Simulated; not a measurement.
# Phonons of ScAs (Fm-3m) against volume

Does ScAs (Fm-3m) expand much on heating, by its phonons?

Program: an electronic-structure code. Level of theory: DFT PBEsol, scalar-relativistic, plane waves, PAW; PAW set soft_1. Results are calculated unless marked as measured.

Report form: the programs' logs are mostly left out.

### 1. The structure

Symmetry: Fm-3m, No. 225, cubic system. Conventional cell: a = 5.410 Å, b = 5.410 Å, c = 5.410 Å, α = 90.00°, β = 90.00°, γ = 90.00°. Sc has 6 As at 2.71 Å nearest. As has 6 Sc at 2.71 Å nearest. Farther neighbours are not listed.

Structure file:

```cif
data_structure
_symmetry_space_group_name_H-M 'Fm-3m'
_symmetry_Int_Tables_number 225
_cell_length_a 5.4102
_cell_length_b 5.4102
_cell_length_c 5.4102
_cell_angle_alpha 90.000
_cell_angle_beta 90.000
_cell_angle_gamma 90.000
_cell_volume 158.36
loop_
_atom_site_label
_atom_site_type_symbol
_atom_site_symmetry_multiplicity
_atom_site_Wyckoff_symbol
_atom_site_fract_x
_atom_site_fract_y
_atom_site_fract_z
_atom_site_occupancy
Sc1 Sc 4 a 0.00000 0.00000 0.00000 1
As1 As 4 b 0.50000 0.00000 0.00000 1
```

### 2. The dispersion

The cell comes from relaxations at this level that are not shown. Stability and thermal properties need the whole zone. Linear response on a 4×4×4 q mesh gives force constants as far as a supercell of that size would.

input.yaml reads:

```yaml
crystal:
  lattice:
    - [0.0, 2.7051191697, 2.7051191697]
    - [2.7051191697, 0.0, 2.7051191697]
    - [2.7051191697, 2.7051191697, 0.0]
  atoms:
    - { symbol: Sc, position: [0.0, 0.0, 0.0] }
    - { symbol: As, position: [0.5, 0.5, 0.5] }
kpoints:
  mp_grid: { grid: [16, 16, 16] }
hamiltonian:
  xc: pbesol
  pseudopotentials: { kind: paw, paw: { folder: soft_1 }, xc_functional: pbe }
scf:
  occupations: { method: methfessel_paxton, width: 0.2 }
output:
  eigenvalues: true
phonons:
  method: dfpt
  qmesh: [4, 4, 4]
  temperatures: { t_max: 1000, t_step: 50 }
  qpath:
    path:
      - [[0.0, 0.0, 0.0], [0.5, 0.0, 0.5], [0.625, 0.25, 0.625]]
      - [[0.375, 0.375, 0.75], [0.0, 0.0, 0.0], [0.5, 0.5, 0.5], [0.5, 0.25, 0.75], [0.5, 0.0, 0.5]]
    npoints: 10
```

Command:

```sh
dft run input.yaml --threads 4 --pin off --max-ram 10240MiB --backend cpu --events-out ev --progress --plain --runs-dir out
```

Run time: 9.6 min. Hardware: 4 threads of Arm Neoverse V2, shared host; peak memory 6.3 GiB; 37 min of CPU time.

This step gave:

- volume per atom: 19.80 Å³
- gap on the k-mesh: 0 eV
- sum-rule residual before enforcement: 8.98e-5 eV/Å²
- lowest frequency on the path: 0 cm⁻¹
- point group: m-3m
- highest frequency on the path or at a solved wavevector: 284.3 cm⁻¹
- mean frequency: 189.1 cm⁻¹
- Debye temperature (second moment): 368 K
- logarithmic mean frequency: 178.4 cm⁻¹
- highest optical mode at the zone centre (no LO-TO term): 249.4 cm⁻¹
- lowest optical zone-centre mode: 249.4 cm⁻¹
- lowest mode on the q mesh (acoustic modes at Γ apart): 76.25 cm⁻¹
- zero-point energy per atom: 35.17 meV
- heat capacity at 300 K: 23.17 J/(mol atoms K)
- vibrational entropy at 300 K: 29.74 J/(mol atoms K)

Frequencies (cm⁻¹) solved at each irreducible wavevector; negative means imaginary. Frequencies by wavevector, by row:

```csv
q in reciprocal lattice units,star,mode 1,mode 2,mode 3,mode 4,mode 5,mode 6
0 0 0,1,0,0,0,249.4,249.4,249.4
0 0 0.25,8,98.9,98.9,136.8,231.6,231.6,276.4
0 0 -0.5,4,169.9,169.9,191.7,191.7,204.2,282.9
0 0.25 0.25,6,76.2,76.2,173.9,228.5,247.6,247.6
0 0.25 -0.5,24,134.7,147.8,158.1,223.2,235.4,264.2
0 0.25 -0.25,12,101.7,163,194.3,200.7,250.5,255.1
0 -0.5 -0.5,3,107.8,107.8,126.3,234.1,234.1,252.9
0.25 -0.5 -0.25,6,120,120,187.5,230.5,250.1,250.1
```

Symmetry leaves 8 wavevectors to solve. The lowest mode among them, the acoustic zeros apart, lies at q = (0, 0.25, 0.25) and is real, 76.2 cm⁻¹.

### 3. Relaxing at another volume, volume ratio 0.97

The volume is scaled by 0.97 and held; symmetry leaves nothing to relax, so this is a single point. The modes can then be followed against volume.

input.yaml, the sections that differ from step 2:

```yaml
crystal:
  lattice:
    - [0.0, 2.6777928654, 2.6777928654]
    - [2.6777928654, 0.0, 2.6777928654]
    - [2.6777928654, 2.6777928654, 0.0]
  atoms:
    - { symbol: Sc, position: [0.0, 0.0, 0.0] }
    - { symbol: As, position: [0.5, 0.5, 0.5] }
output:
  forces: true
  stress: true
  eigenvalues: true
# kpoints, hamiltonian, scf: as in step 2
# phonons: removed
```

Wall time 1.5 s (4 threads); peak memory 0.39 GiB.

This step gave:

| Quantity | Value |
| --- | --- |
| pressure | 2.996 GPa |
| volume per atom | 19.20 Å³ |

The run ends at a pressure of 3.00 GPa.

### 4. Phonons at the other volume, volume ratio 0.97

The phonons are repeated at this volume on the same k and q meshes.

Edit input.yaml of step 3 so:

```diff
@@ -16,4 +16,11 @@
 output:
-  forces: true
-  stress: true
   eigenvalues: true
+phonons:
+  method: dfpt
+  qmesh: [4, 4, 4]
+  temperatures: { t_max: 1000, t_step: 50 }
+  qpath:
+    path:
+      - [[0.0, 0.0, 0.0], [0.5, 0.0, 0.5], [0.625, 0.25, 0.625]]
+      - [[0.375, 0.375, 0.75], [0.0, 0.0, 0.0], [0.5, 0.5, 0.5], [0.5, 0.25, 0.75], [0.5, 0.0, 0.5]]
+    npoints: 10
```

It took 9.4 min on 4 threads; peak memory 6.1 GiB.

Numbers from this step:

```yaml
sum_rule_residual_before_enforcement: 3.99e-5 eV/Å²
highest_frequency_on_the_path_or_at_a_solved_wavevector: 294.8 cm⁻¹
mean_frequency: 198.6 cm⁻¹
debye_temperature_second_moment: 387 K
logarithmic_mean_frequency: 186.5 cm⁻¹
highest_optical_mode_at_the_zone_centre_no_lo_to_term: 264.5 cm⁻¹
lowest_optical_zone_centre_mode: 264.5 cm⁻¹
lowest_mode_on_the_q_mesh_acoustic_modes_at_gamma_apart: 76.66 cm⁻¹
zero_point_energy_per_atom: 36.93 meV
heat_capacity_at_300_k: 22.99 J/(mol atoms K)
vibrational_entropy_at_300_k: 28.73 J/(mol atoms K)
```

Frequencies (cm⁻¹) solved at each irreducible wavevector; negative means imaginary. Frequencies by wavevector, by row:

```csv
q in reciprocal lattice units,star,mode 1,mode 2,mode 3,mode 4,mode 5,mode 6
0 0 0,1,0,0,0,264.5,264.5,264.5
0 0 0.25,8,104.4,104.4,141.6,245.8,245.8,287.2
0 0 -0.5,4,178.3,178.3,204.8,204.8,211.6,293.7
0 0.25 0.25,6,76.7,76.7,183.7,238.7,263.2,263.2
0 0.25 -0.5,24,139.5,152.3,162.1,238.5,250.9,278.2
0 0.25 -0.25,12,101.8,172.9,202.3,212.8,266.2,266.7
0 -0.5 -0.5,3,109.2,109.2,126.1,250.8,250.8,270.5
0.25 -0.5 -0.25,6,120.6,120.6,195.4,243.2,267,267
```

The highest optical mode at the zone centre (no LO-TO term) is 264.5 cm⁻¹, +15.1 cm⁻¹ against the base run.

### 5. Relaxing at another volume, volume ratio 1.03

The volume is scaled by 1.03 and held; symmetry leaves nothing to relax, so this is a single point. The modes can then be followed against volume.

input.yaml, the sections that differ from step 4:

```yaml
crystal:
  lattice:
    - [0.0, 2.7319042698, 2.7319042698]
    - [2.7319042698, 0.0, 2.7319042698]
    - [2.7319042698, 2.7319042698, 0.0]
  atoms:
    - { symbol: Sc, position: [0.0, 0.0, 0.0] }
    - { symbol: As, position: [0.5, 0.5, 0.5] }
output:
  forces: true
  stress: true
  eigenvalues: true
# kpoints, hamiltonian, scf: as in step 4
# phonons: removed
```

Wall time 1.5 s (4 threads); peak memory 0.4 GiB; 5.4 s of CPU time.

Numbers from this step:

| Item | Value |
| --- | --- |
| pressure | -2.581 GPa |
| volume per atom | 20.39 Å³ |

The run ends at a pressure of -2.58 GPa.

### 6. Phonons at the other volume, volume ratio 1.03

Edit input.yaml of step 5 so:

```diff
@@ -16,4 +16,11 @@
 output:
-  forces: true
-  stress: true
   eigenvalues: true
+phonons:
+  method: dfpt
+  qmesh: [4, 4, 4]
+  temperatures: { t_max: 1000, t_step: 50 }
+  qpath:
+    path:
+      - [[0.0, 0.0, 0.0], [0.5, 0.0, 0.5], [0.625, 0.25, 0.625]]
+      - [[0.375, 0.375, 0.75], [0.0, 0.0, 0.0], [0.5, 0.5, 0.5], [0.5, 0.25, 0.75], [0.5, 0.0, 0.5]]
+    npoints: 10
```

Wall time 10 min (4 threads); peak memory 5.6 GiB.

Numbers from this step:

- sum-rule residual before enforcement: 4.57e-5 eV/Å²
- highest frequency on the path or at a solved wavevector: 274.6 cm⁻¹
- mean frequency: 180.1 cm⁻¹
- Debye temperature (second moment): 349 K
- logarithmic mean frequency: 170.6 cm⁻¹
- highest optical mode at the zone centre (no LO-TO term): 234.7 cm⁻¹
- lowest optical zone-centre mode: 234.7 cm⁻¹
- lowest mode on the q mesh (acoustic modes at Γ apart): 75.81 cm⁻¹
- zero-point energy per atom: 33.49 meV
- heat capacity at 300 K: 23.34 J/(mol atoms K)
- vibrational entropy at 300 K: 30.77 J/(mol atoms K)

Frequencies (cm⁻¹) solved at each irreducible wavevector; negative means imaginary. Frequencies by wavevector, by row:

```csv
q in reciprocal lattice units,star,mode 1,mode 2,mode 3,mode 4,mode 5,mode 6
0 0 0,1,0,0,0,234.7,234.7,234.7
0 0 0.25,8,93.6,93.6,132.2,217.9,217.9,266.2
0 0 -0.5,4,161.9,161.9,179.1,179.1,197.1,272.9
0 0.25 0.25,6,75.8,75.8,164.1,219.3,232.5,232.5
0 0.25 -0.5,24,130.1,143.4,154.3,208.5,220.5,250.9
0 0.25 -0.25,12,101.5,153.2,186.6,189.4,234.9,244.8
0 -0.5 -0.5,3,106.4,106.4,126.4,217.9,217.9,236
0.25 -0.5 -0.25,6,119.5,119.5,179.9,218.5,233.8,233.8
```

The highest optical mode at the zone centre (no LO-TO term) is 234.7 cm⁻¹, -14.6 cm⁻¹ against the base run.

### 7. Grüneisen parameters

The Grüneisen parameter of a mode is minus the logarithmic change of its frequency with volume, −d ln ω / d ln V; weighted by heat capacity it gives the expansion.

Numbers from this step:

```yaml
bulk_modulus: 92.9 GPa
```

Phonon branches along the path, in cm⁻¹:

```csv
point,branch 1,branch 2,branch 3,branch 4,branch 5,branch 6
Γ,0,0,0,249,249,249
halfway,76,76,174,228,248,248
X,108,108,126,234,234,253
halfway,118,124,126,231,243,252
U,123,143,157,220,252,257
jump to K,123,143,157,220,252,257
halfway,85,129,165,218,250,262
Γ,0,0,0,249,249,249
halfway,99,99,137,232,232,276
L,170,170,192,192,204,283
halfway,147,150,183,208,237,268
W,120,120,188,230,250,250
halfway,112,126,147,236,242,252
X,108,108,126,234,234,253
```

The same for volume x 0.97:

```csv
point,branch 1,branch 2,branch 3,branch 4,branch 5,branch 6
Γ,0,0,0,264,264,264
X,109,109,126,251,251,270
U,123,148,162,235,269,272
K,123,148,162,235,269,272
Γ,0,0,0,264,264,264
L,178,178,205,205,212,294
W,121,121,195,243,267,267
X,109,109,126,251,251,270
```

The same for volume x 1.03:

```csv
point,branch 1,branch 2,branch 3,branch 4,branch 5,branch 6
Γ,0,0,0,235,235,235
X,106,106,126,218,218,236
U,123,138,153,205,235,243
K,123,138,153,205,235,243
Γ,0,0,0,235,235,235
L,162,162,179,179,197,273
W,120,120,180,218,234,234
X,106,106,126,218,218,236
```

Mode Grueneisen parameter -dln(w)/dln(V), modes matched by rank; at Γ the acoustic branches take the value of a neighbouring point of the path. The mode Grüneisen parameters at the labelled points ():

```csv
point,branch 1,branch 2,branch 3,branch 4,branch 5,branch 6
Γ,0.00,0.00,1.97,1.99,1.99,1.99
halfway,0.20,0.20,1.88,1.41,2.07,2.07
X,0.43,0.43,-0.04,2.34,2.34,2.27
halfway,0.70,0.61,0.01,2.32,2.14,2.26
U,0.08,1.11,0.89,2.30,2.25,1.84
jump to K,0.08,1.11,0.89,2.30,2.25,1.84
halfway,-0.02,2.22,1.47,1.95,2.01,1.27
Γ,0.00,2.19,1.29,1.99,1.99,1.99
halfway,1.82,1.82,1.14,2.01,2.01,1.27
L,1.61,1.61,2.23,2.23,1.18,1.23
halfway,0.97,0.98,1.51,2.19,2.03,1.61
W,0.15,0.15,1.38,1.78,2.21,2.21
halfway,0.28,0.04,1.07,2.06,2.24,2.25
X,0.43,0.43,-0.04,2.34,2.34,2.27
```

(dS/dlnV)/C_V. The thermodynamic Grueneisen parameter by temperature:

```csv
temperature (K),thermodynamic Grueneisen parameter
50,1.06
100,1.34
150,1.42
200,1.45
250,1.47
300,1.47
350,1.48
400,1.48
450,1.48
500,1.48
550,1.49
600,1.49
650,1.49
700,1.49
750,1.49
800,1.49
850,1.49
900,1.49
950,1.49
1000,1.49
```

Gamma C_V/(B V) at the static volume. Table of volume expansion by temperature:

```csv
temperature (K),volume expansion (1e-6/K)
50,4.59
100,17.1
150,24.3
200,27.8
250,29.7
300,30.8
350,31.5
400,32.0
450,32.3
500,32.5
550,32.7
600,32.8
650,33.0
700,33.0
750,33.1
800,33.1
850,33.2
900,33.2
950,33.3
1000,33.3
```

### 8. What came out

```
bulk modulus                               : 92.9 GPa
thermodynamic Grüneisen parameter at 300 K : 1.473
volume expansion at 300 K, estimated       : 30.81 × 10⁻⁶ K⁻¹
```

In words: By this estimate the volume grows by 30.8 × 10⁻⁶ per kelvin at 300 K. The highest optical mode at Γ goes from 264 to 235 cm⁻¹ as the cell grows, a Grüneisen parameter of 1.99. Mode parameters on the path run from -0.05 to 2.3, with a median of 1.7. Branches are matched by rank, so values near crossings are rough. The expansion is the Grüneisen estimate at the static volume, with the static bulk modulus. With no gap, or one that is small against the smearing, the frequencies hang on the k mesh and the smearing, most of all near Kohn anomalies. The PAW files were made for PBE and serve the other functionals too.

[Logs are printed without paths, hosts, clocks, repeated set-up lines and the standing remarks that a program may print on its own settings, such as how far it seeks lower states.]

[Hosts, paths, dates, database ids (printed as entryN), source tags and the programs' standing remarks are cut or masked in the printed files.]
